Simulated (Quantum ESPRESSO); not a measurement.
# Tuning a hybrid functional on LiF (Griceite), part 2 of 3

Aim: the gap of LiF (Griceite) for a series of mixing parameters, and the slope.

Quantum ESPRESSO 7.5; DFT PBE, scalar-relativistic, plane waves, PseudoDojo norm-conserving pseudopotentials, table sr-pbe-0.4.1-standard (the session's first sound run).

So far, gap on the ground-state mesh (eV): step 2 (ground state) 9.11.

### Step 3. Hybrid run, α = 0.01

A share α of the semilocal exchange (in the screened form, of its short-range part) is replaced by exact exchange; cell, mesh and files are the same in all hybrid runs, which are listed by α.

This step: DFT HSE-type hybrid, scalar-relativistic, plane waves, PseudoDojo norm-conserving pseudopotentials, table sr-pbe-0.4.1-standard (Quantum ESPRESSO 7.5).

Input file scf.in:

```
&control
   calculation = 'scf'
   prefix = 'x'
   outdir = './tmp'
   pseudo_dir = './pseudo'
   tprnfor = .false.
   tstress = .false.
/
&system
   ibrav = 0
   nat = 2
   ntyp = 2
   ecutwfc = 84.0
   input_dft = 'hse'
   occupations = 'fixed'
   nbnd = 7
   nqx1 = 3
   nqx2 = 3
   nqx3 = 3
   ecutfock = 126
   exx_fraction = 0.01
/
&electrons
   conv_thr = 1.0d-08
   mixing_beta = 0.7
   electron_maxstep = 100
/
ATOMIC_SPECIES
 Li      6.9400  Li.upf
 F      18.9984  F.upf
CELL_PARAMETERS angstrom
     0.000000000    2.014000000    2.014000000
     2.014000000    0.000000000    2.014000000
     2.014000000    2.014000000    0.000000000
ATOMIC_POSITIONS crystal
 Li     0.000000000   0.000000000   0.000000000
 F      0.500000000   0.500000000   0.500000000
K_POINTS automatic
 6 6 6 0 0 0
```

Command:

```
$ OMP_NUM_THREADS=1 mpirun -n 8 pw.x -nk 8 -in scf.in > scf.out
```

Output:

```text
[banner, memory and clock lines left out]
Program PWSCF v.7.5

     IMPORTANT: XC functional enforced from input :
     Exchange-correlation= HSE
                           (   1   4  12   4   0   0   0)
     EXX-fraction              =        0.25
     Any further DFT definition will be discarded
     Please, verify this is what you really want

     EXX fraction changed:   0.01
     Message from routine setup :
     BEWARE: nonlinear core correction is not consistent with hybrid XC
     Message from routine setup:
     using ibrav=0 with symmetry is DISCOURAGED, use correct ibrav instead

     EXX: q-point mesh:     3    3    3
     EXX: setup a grid of 189 q-points centered on each k-point
     (set verbosity='high' to see the list)

     G-vector sticks info

     bravais-lattice index     =            0
     lattice parameter (alat)  =       5.3824  a.u.
     unit-cell volume          =     110.2567 (a.u.)^3
     number of atoms/cell      =            2
     number of atomic types    =            2
     number of electrons       =        10.00
     number of Kohn-Sham states=            7
     kinetic-energy cutoff     =      84.0000  Ry
     charge density cutoff     =     336.0000  Ry
     cutoff for Fock operator  =     126.0000  Ry
     scf convergence threshold =      1.0E-08
     mixing beta               =       0.7000
     number of iterations used =            8  plain     mixing
     Exchange-correlation= HSE
                           (   1   4  12   4   0   0   0)
     EXX-fraction              =        0.01

     celldm(1)=   5.382367  celldm(2)=   0.000000  celldm(3)=   0.000000
     celldm(4)=   0.000000  celldm(5)=   0.000000  celldm(6)=   0.000000

     crystal axes: (cart. coord. in units of alat)
               a(1) = (   0.000000   0.707107   0.707107 )
               a(2) = (   0.707107   0.000000   0.707107 )
               a(3) = (   0.707107   0.707107   0.000000 )

     reciprocal axes: (cart. coord. in units 2 pi/alat)
               b(1) = ( -0.707107  0.707107  0.707107 )
               b(2) = (  0.707107 -0.707107  0.707107 )
               b(3) = (  0.707107  0.707107 -0.707107 )

     PseudoPot. # 1 for Li read from file:
     ./pseudo/Li.upf
     Pseudo is Norm-conserving, Zval =  3.0
     Using radial grid of 1944 points,  4 beta functions with:
                l(1) =   0
                l(2) =   0
                l(3) =   1
                l(4) =   1

     PseudoPot. # 2 for F  read from file:
     ./pseudo/F.upf
     Pseudo is Norm-conserving + core correction, Zval =  7.0
     Using radial grid of  832 points,  5 beta functions with:
                l(1) =   0
                l(2) =   0
                l(3) =   1
                l(4) =   1
                l(5) =   2

     atomic species   valence    mass     pseudopotential
     Li                3.00     6.94000     Li( 1.00)
     F                 7.00    18.99840     F ( 1.00)

     48 Sym. Ops., with inversion, found

   Cartesian axes

     site n.     atom                  positions (alat units)
         1        Li     tau(   1) = (   0.0000000   0.0000000   0.0000000  )
         2        F      tau(   2) = (   0.7071068   0.7071068   0.7071068  )

     number of k points=    16
                       cart. coord. in units 2pi/alat
        k(    1) = (   0.0000000   0.0000000   0.0000000), wk =   0.0092593
        k(    2) = (   0.1178511   0.1178511  -0.1178511), wk =   0.0740741
        k(    3) = (   0.2357023   0.2357023  -0.2357023), wk =   0.0740741
        k(    4) = (  -0.3535534  -0.3535534   0.3535534), wk =   0.0370370
        k(    5) = (   0.2357023   0.0000000  -0.0000000), wk =   0.0555556
        k(    6) = (   0.3535534   0.1178511  -0.1178511), wk =   0.2222222
        k(    7) = (  -0.2357023  -0.4714045   0.4714045), wk =   0.2222222
        k(    8) = (  -0.1178511  -0.3535534   0.3535534), wk =   0.2222222
        k(    9) = (   0.0000000  -0.2357023   0.2357023), wk =   0.1111111
        k(   10) = (   0.4714045   0.0000000  -0.0000000), wk =   0.0555556
        k(   11) = (  -0.1178511  -0.5892557   0.5892557), wk =   0.2222222
        k(   12) = (  -0.0000000  -0.4714045   0.4714045), wk =   0.1111111
        k(   13) = (  -0.7071068   0.0000000   0.0000000), wk =   0.0277778
        k(   14) = (  -0.2357023  -0.4714045   0.7071068), wk =   0.2222222
        k(   15) = (  -0.1178511  -0.3535534   0.5892557), wk =   0.2222222
        k(   16) = (  -0.7071068   0.2357023   0.0000000), wk =   0.1111111

     Dense  grid:    11575 G-vectors     FFT dimensions: (  32,  32,  32)

     EXX: ACE will be initialized later

     Initial potential from superposition of free atoms

     starting charge       9.9954, renormalised to      10.0000
     Starting wfcs are    6 randomized atomic wfcs +    1 random wfcs

     per-process dynamical memory:    11.3 Mb

     Self-consistent Calculation

     iteration #  1     ecut=    84.00 Ry     beta= 0.70
     Davidson diagonalization with overlap
     ethr =  1.00E-02,  avg # of iterations =  3.4

     total energy              =     -63.93429689 Ry
     estimated scf accuracy    <       0.11957714 Ry

     iteration #  2     ecut=    84.00 Ry     beta= 0.70
     Davidson diagonalization with overlap
     ethr =  1.20E-03,  avg # of iterations =  2.0

     total energy              =     -63.96795594 Ry
     estimated scf accuracy    <       0.07078873 Ry

     iteration #  3     ecut=    84.00 Ry     beta= 0.70
     Davidson diagonalization with overlap
     ethr =  7.08E-04,  avg # of iterations =  2.0

     total energy              =     -63.98224619 Ry
     estimated scf accuracy    <       0.00059354 Ry

     iteration #  4     ecut=    84.00 Ry     beta= 0.70
     Davidson diagonalization with overlap
     ethr =  5.94E-06,  avg # of iterations =  2.6

     total energy              =     -63.98232891 Ry
     estimated scf accuracy    <       0.00005100 Ry

     iteration #  5     ecut=    84.00 Ry     beta= 0.70
     Davidson diagonalization with overlap
     ethr =  5.10E-07,  avg # of iterations =  1.9

     total energy              =     -63.98233557 Ry
     estimated scf accuracy    <       0.00000096 Ry

     iteration #  6     ecut=    84.00 Ry     beta= 0.70
     Davidson diagonalization with overlap
     ethr =  9.58E-09,  avg # of iterations =  2.0

     total energy              =     -63.98233600 Ry
     estimated scf accuracy    <       0.00000013 Ry

     iteration #  7     ecut=    84.00 Ry     beta= 0.70
     Davidson diagonalization with overlap
     ethr =  1.32E-09,  avg # of iterations =  1.0

     total energy              =     -63.98233600 Ry
[...]
k = 0.1179 0.1179-0.1179 (  1426 PWs)   bands (ev):

   -39.9228 -18.8836   0.1891   0.8479   0.8479  10.7357  20.4944

          k = 0.2357 0.2357-0.2357 (  1441 PWs)   bands (ev):

   -39.8936 -18.6684  -1.0416   0.7351   0.7351  11.6318  18.0046

          k =-0.3536-0.3536 0.3536 (  1458 PWs)   bands (ev):

   -39.8790 -18.5545  -1.5938   0.6812   0.6812  11.7354  17.6504

          k = 0.2357 0.0000-0.0000 (  1431 PWs)   bands (ev):

   -39.9182 -18.8430   0.2169   0.6522   0.6522  11.1233  21.4737

          k = 0.3536 0.1179-0.1179 (  1426 PWs)   bands (ev):

   -39.8945 -18.6500  -0.7709   0.4325   0.4701  12.3250  18.2240

          k =-0.2357-0.4714 0.4714 (  1435 PWs)   bands (ev):

   -39.8753 -18.4900  -1.4495   0.1015   0.4792  12.8343  17.0562

          k =-0.1179-0.3536 0.3536 (  1437 PWs)   bands (ev):

   -39.8799 -18.5356  -1.2211  -0.0257   0.6688  12.6615  16.9997

          k = 0.0000-0.2357 0.2357 (  1432 PWs)   bands (ev):

   -39.9036 -18.7359  -0.4019   0.3137   0.8553  11.6994  18.4619

          k = 0.4714 0.0000-0.0000 (  1439 PWs)   bands (ev):

   -39.8815 -18.4976  -1.2754   0.1574   0.1574  13.7602  18.4660

          k =-0.1179-0.5893 0.5893 (  1435 PWs)   bands (ev):

   -39.8678 -18.3574  -1.6843  -0.2727   0.0978  14.9291  16.7985

          k =-0.0000-0.4714 0.4714 (  1430 PWs)   bands (ev):

   -39.8670 -18.3772  -1.2211  -0.8660   0.3447  14.5605  15.9768

          k =-0.7071 0.0000 0.0000 (  1428 PWs)   bands (ev):

   -39.8640 -18.2890  -2.0753  -0.0827  -0.0827  15.7271  18.3932

          k =-0.2357-0.4714 0.7071 (  1446 PWs)   bands (ev):

   -39.8761 -18.4708  -1.1857  -0.3314   0.3932  13.7317  16.8548

          k =-0.1179-0.3536 0.5893 (  1430 PWs)   bands (ev):

   -39.8670 -18.3772  -1.2898  -0.7443   0.2852  14.4844  16.3032

          k =-0.7071 0.2357 0.0000 (  1430 PWs)   bands (ev):

   -39.8632 -18.3092  -1.6289  -0.6387   0.0661  15.8026  16.3762

     highest occupied, lowest unoccupied level (ev):     0.9069   10.0216

!    total energy              =     -63.98233601 Ry
     estimated scf accuracy    <          2.3E-09 Ry

     convergence has been achieved in   8 iterations

     Using ACE for calculation of exact exchange

     EXX grid:     2685 G-vectors     FFT dimensions: (  20,  20,  20)
     ACE projected onto     7 (nbndproj) and applied to     7 (nbnd) bands

     EXX: now go back to refine exchange calculation

     per-process dynamical memory:   180.3 Mb

     Self-consistent Calculation

     iteration #  1     ecut=    84.00 Ry     beta= 0.70
     Davidson diagonalization with overlap
     ethr =  1.40E-10,  avg # of iterations =  4.0

     total energy              =     -63.96721243 Ry
     estimated scf accuracy    <       0.00000077 Ry

     iteration #  2     ecut=    84.00 Ry     beta= 0.70
     Davidson diagonalization with overlap
     ethr =  7.67E-09,  avg # of iterations =  1.0

     total energy              =     -63.96721242 Ry
     estimated scf accuracy    <       0.00000006 Ry

     iteration #  3     ecut=    84.00 Ry     beta= 0.70
     Davidson diagonalization with overlap
     ethr =  5.52E-10,  avg # of iterations =  1.0

     End of self-consistent calculation

          k = 0.0000 0.0000 0.0000 (  1459 PWs)   bands (ev):

[...]
k = 0.1179 0.1179-0.1179 (  1426 PWs)   bands (ev):

[...]
k = 0.2357 0.2357-0.2357 (  1441 PWs)   bands (ev):

[...]
k =-0.3536-0.3536 0.3536 (  1458 PWs)   bands (ev):

[...]
k = 0.2357 0.0000-0.0000 (  1431 PWs)   bands (ev):

[...]
k = 0.3536 0.1179-0.1179 (  1426 PWs)   bands (ev):

[...]
k =-0.2357-0.4714 0.4714 (  1435 PWs)   bands (ev):

[...]
k =-0.1179-0.3536 0.3536 (  1437 PWs)   bands (ev):

[...]
k = 0.0000-0.2357 0.2357 (  1432 PWs)   bands (ev):

[...]
k = 0.4714 0.0000-0.0000 (  1439 PWs)   bands (ev):

[...]
k =-0.1179-0.5893 0.5893 (  1435 PWs)   bands (ev):

[...]
k =-0.0000-0.4714 0.4714 (  1430 PWs)   bands (ev):

[...]
k =-0.7071 0.0000 0.0000 (  1428 PWs)   bands (ev):

[...]
k =-0.2357-0.4714 0.7071 (  1446 PWs)   bands (ev):

[...]
k =-0.1179-0.3536 0.5893 (  1430 PWs)   bands (ev):

[...]
k =-0.7071 0.2357 0.0000 (  1430 PWs)   bands (ev):

[...]
highest occupied, lowest unoccupied level (ev):     0.8407   10.0464

!    total energy              =     -63.96721243 Ry
     estimated scf accuracy    <          2.7E-09 Ry

     convergence has been achieved in   3 iterations

     Using ACE for calculation of exact exchange
     ACE projected onto     7 (nbndproj) and applied to     7 (nbnd) bands

     total energy              =     -63.96721244 Ry
     Harris-Foulkes estimate   =     -63.96721244 Ry
     est. exchange err (dexx)  =       0.00000001 Ry
     - averaged Fock potential =       0.21964694 Ry
     + Fock energy (ACE)       =      -0.10982973 Ry

     EXX: now go back to refine exchange calculation

     per-process dynamical memory:   179.0 Mb

     Self-consistent Calculation

     iteration #  1     ecut=    84.00 Ry     beta= 0.70
     Davidson diagonalization with overlap
     ethr =  5.52E-10,  avg # of iterations =  1.9

     End of self-consistent calculation

          k = 0.0000 0.0000 0.0000 (  1459 PWs)   bands (ev):

[...]
k = 0.1179 0.1179-0.1179 (  1426 PWs)   bands (ev):

[...]
k = 0.2357 0.2357-0.2357 (  1441 PWs)   bands (ev):

[...]
k =-0.3536-0.3536 0.3536 (  1458 PWs)   bands (ev):

[...]
k = 0.2357 0.0000-0.0000 (  1431 PWs)   bands (ev):

[...]
k = 0.3536 0.1179-0.1179 (  1426 PWs)   bands (ev):

[...]
k =-0.2357-0.4714 0.4714 (  1435 PWs)   bands (ev):

[...]
k =-0.1179-0.3536 0.3536 (  1437 PWs)   bands (ev):

[...]
k = 0.0000-0.2357 0.2357 (  1432 PWs)   bands (ev):

   -40.0427 -18.8717  -0.4715   0.2460   0.7883  11.7266  18.4931

          k = 0.4714 0.0000-0.0000 (  1439 PWs)   bands (ev):

   -40.0204 -18.6332  -1.3468   0.0883   0.0883  13.7928  18.4897

          k =-0.1179-0.5893 0.5893 (  1435 PWs)   bands (ev):

   -40.0067 -18.4927  -1.7572  -0.3424   0.0285  14.9632  16.8290

          k =-0.0000-0.4714 0.4714 (  1430 PWs)   bands (ev):

   -40.0059 -18.5126  -1.2927  -0.9375   0.2760  14.5907  16.0117

          k =-0.7071 0.0000 0.0000 (  1428 PWs)   bands (ev):

   -40.0029 -18.4242  -2.1493  -0.1526  -0.1526  15.7658  18.4252

          k =-0.2357-0.4714 0.7071 (  1446 PWs)   bands (ev):

   -40.0151 -18.6062  -1.2575  -0.4010   0.3252  13.7628  16.8860

          k =-0.1179-0.3536 0.5893 (  1430 PWs)   bands (ev):

   -40.0059 -18.5125  -1.3623  -0.8146   0.2167  14.5148  16.3383

          k =-0.7071 0.2357 0.0000 (  1430 PWs)   bands (ev):

   -40.0021 -18.4444  -1.7017  -0.7091  -0.0032  15.8390  16.4072

     highest occupied, lowest unoccupied level (ev):     0.8399   10.0463

!    total energy              =     -63.96721244 Ry
     estimated scf accuracy    <          6.6E-09 Ry

     convergence has been achieved in   1 iterations

     Using ACE for calculation of exact exchange
     ACE projected onto     7 (nbndproj) and applied to     7 (nbnd) bands

!!   total energy              =     -63.96721244 Ry
     Harris-Foulkes estimate   =     -63.96721244 Ry
     est. exchange err (dexx)  =          4.3E-11 Ry
     - averaged Fock potential =       0.21966097 Ry
     + Fock energy (ACE)       =      -0.10983124 Ry

     EXX self-consistency reached

     XML data file, charge density, pseudopotentials, collected wavefunctions
```

Run time: 2.4 s. Hardware: 8 MPI ranks of Arm Neoverse V2, shared host; peak memory 0.21 GiB.

This step gave:

| Property | Result |
| --- | --- |
| free energy | -870.3183 eV |
| energy per atom | -435.1591 eV |
| gap on the mesh of this run | 9.206 eV |

At α = 0.01 the gap is 9.206 eV.

### Step 4. Hybrid run, α = 0.05

The geometry of step 3 again, with the exact exchange changed.

Edit scf.in of step 3 so:

```diff
@@ -20,3 +20,3 @@
    ecutfock = 126
-   exx_fraction = 0.01
+   exx_fraction = 0.05
 /
```

Output:

```text
[banner, memory and clock lines left out]
Program PWSCF v.7.5

     IMPORTANT: XC functional enforced from input :
     Exchange-correlation= HSE
                           (   1   4  12   4   0   0   0)
     EXX-fraction              =        0.25
     Any further DFT definition will be discarded
     Please, verify this is what you really want

     EXX fraction changed:   0.05
     Message from routine setup :
     BEWARE: nonlinear core correction is not consistent with hybrid XC
[...]
estimated scf accuracy    <          3.5E-09 Ry

     convergence has been achieved in   2 iterations

     Using ACE for calculation of exact exchange
     ACE projected onto     7 (nbndproj) and applied to     7 (nbnd) bands

!!   total energy              =     -63.90681419 Ry
     Harris-Foulkes estimate   =     -63.90681419 Ry
     est. exchange err (dexx)  =          4.9E-10 Ry
     - averaged Fock potential =       1.09883090 Ry
     + Fock energy (ACE)       =      -0.54941777 Ry

     EXX self-consistency reached

     XML data file, charge density, pseudopotentials, collected wavefunctions
```

Elapsed: 2.5 s, on 8 MPI ranks; peak memory 0.21 GiB.

At α = 0.05 the gap is 9.573 eV, +366 meV from α = 0.01.

### Step 5. Hybrid run, α = 0.1

Against step 4, at the same geometry, the exact exchange changes.

Edit scf.in of step 4 so:

```diff
@@ -20,3 +20,3 @@
    ecutfock = 126
-   exx_fraction = 0.05
+   exx_fraction = 0.1
 /
```

Output:

```text
[banner, memory and clock lines left out]
Program PWSCF v.7.5

     IMPORTANT: XC functional enforced from input :
     Exchange-correlation= HSE
                           (   1   4  12   4   0   0   0)
     EXX-fraction              =        0.25
     Any further DFT definition will be discarded
     Please, verify this is what you really want

     EXX fraction changed:   0.10
     Message from routine setup :
     BEWARE: nonlinear core correction is not consistent with hybrid XC
[...]
estimated scf accuracy    <          2.2E-09 Ry

     convergence has been achieved in   1 iterations

     Using ACE for calculation of exact exchange
     ACE projected onto     7 (nbndproj) and applied to     7 (nbnd) bands

!!   total energy              =     -63.83152920 Ry
     Harris-Foulkes estimate   =     -63.83152920 Ry
     est. exchange err (dexx)  =          1.6E-10 Ry
     - averaged Fock potential =       2.19899662 Ry
     + Fock energy (ACE)       =      -1.09949469 Ry

     EXX self-consistency reached

     XML data file, charge density, pseudopotentials, collected wavefunctions
```

Elapsed: 3 s, on 8 MPI ranks; peak memory 0.21 GiB.

At α = 0.1 the gap is 10.034 eV, +461 meV from α = 0.05.

### Step 6. Hybrid run, α = 0.15

Against step 5, at the same geometry, the exact exchange changes.

Edit scf.in of step 5 so:

```diff
@@ -20,3 +20,3 @@
    ecutfock = 126
-   exx_fraction = 0.1
+   exx_fraction = 0.15
 /
```

Output:

```text
[banner, memory and clock lines left out]
Program PWSCF v.7.5

     IMPORTANT: XC functional enforced from input :
     Exchange-correlation= HSE
                           (   1   4  12   4   0   0   0)
     EXX-fraction              =        0.25
     Any further DFT definition will be discarded
     Please, verify this is what you really want

     EXX fraction changed:   0.15
     Message from routine setup :
     BEWARE: nonlinear core correction is not consistent with hybrid XC
[...]
estimated scf accuracy    <          1.1E-09 Ry

     convergence has been achieved in   1 iterations

     Using ACE for calculation of exact exchange
     ACE projected onto     7 (nbndproj) and applied to     7 (nbnd) bands

!!   total energy              =     -63.75647586 Ry
     Harris-Foulkes estimate   =     -63.75647586 Ry
     est. exchange err (dexx)  =          3.4E-10 Ry
     - averaged Fock potential =       3.30041528 Ry
     + Fock energy (ACE)       =      -1.65021315 Ry

     EXX self-consistency reached

     XML data file, charge density, pseudopotentials, collected wavefunctions
```

Wall time 3.1 s (8 MPI ranks); peak memory 0.21 GiB.

At α = 0.15 the gap is 10.498 eV, +464 meV from α = 0.1.

### Step 7. Hybrid run, α = 0.2

Against step 6, at the same geometry, the exact exchange changes.

Edit scf.in of step 6 so:

```diff
@@ -20,3 +20,3 @@
    ecutfock = 126
-   exx_fraction = 0.15
+   exx_fraction = 0.2
 /
```

Output:

```text
[banner, memory and clock lines left out]
Program PWSCF v.7.5

     IMPORTANT: XC functional enforced from input :
     Exchange-correlation= HSE
                           (   1   4  12   4   0   0   0)
     EXX-fraction              =        0.25
     Any further DFT definition will be discarded
     Please, verify this is what you really want

     EXX fraction changed:   0.20
     Message from routine setup :
     BEWARE: nonlinear core correction is not consistent with hybrid XC
[...]
estimated scf accuracy    <          5.1E-09 Ry

     convergence has been achieved in   1 iterations

     Using ACE for calculation of exact exchange
     ACE projected onto     7 (nbndproj) and applied to     7 (nbnd) bands

!!   total energy              =     -63.68164922 Ry
     Harris-Foulkes estimate   =     -63.68164922 Ry
     est. exchange err (dexx)  =          2.0E-09 Ry
     - averaged Fock potential =       4.40304252 Ry
     + Fock energy (ACE)       =      -2.20153715 Ry

     EXX self-consistency reached

     XML data file, charge density, pseudopotentials, collected wavefunctions
```

The job ended after 3 s (8 MPI ranks; peak memory 0.21 GiB).

At α = 0.2 the gap is 10.964 eV, +466 meV from α = 0.15.

[end of part 2 of 3]

[Launcher and loader lines and one remark on files are left out of these logs.]

[Logs are printed without paths, hosts, clocks, repeated set-up lines and the standing remarks that a program may print on its own settings, such as how far it seeks lower states.]

[Hosts, paths, dates, database ids (printed as entryN), source tags and the programs' standing remarks are cut or masked in the printed files.]
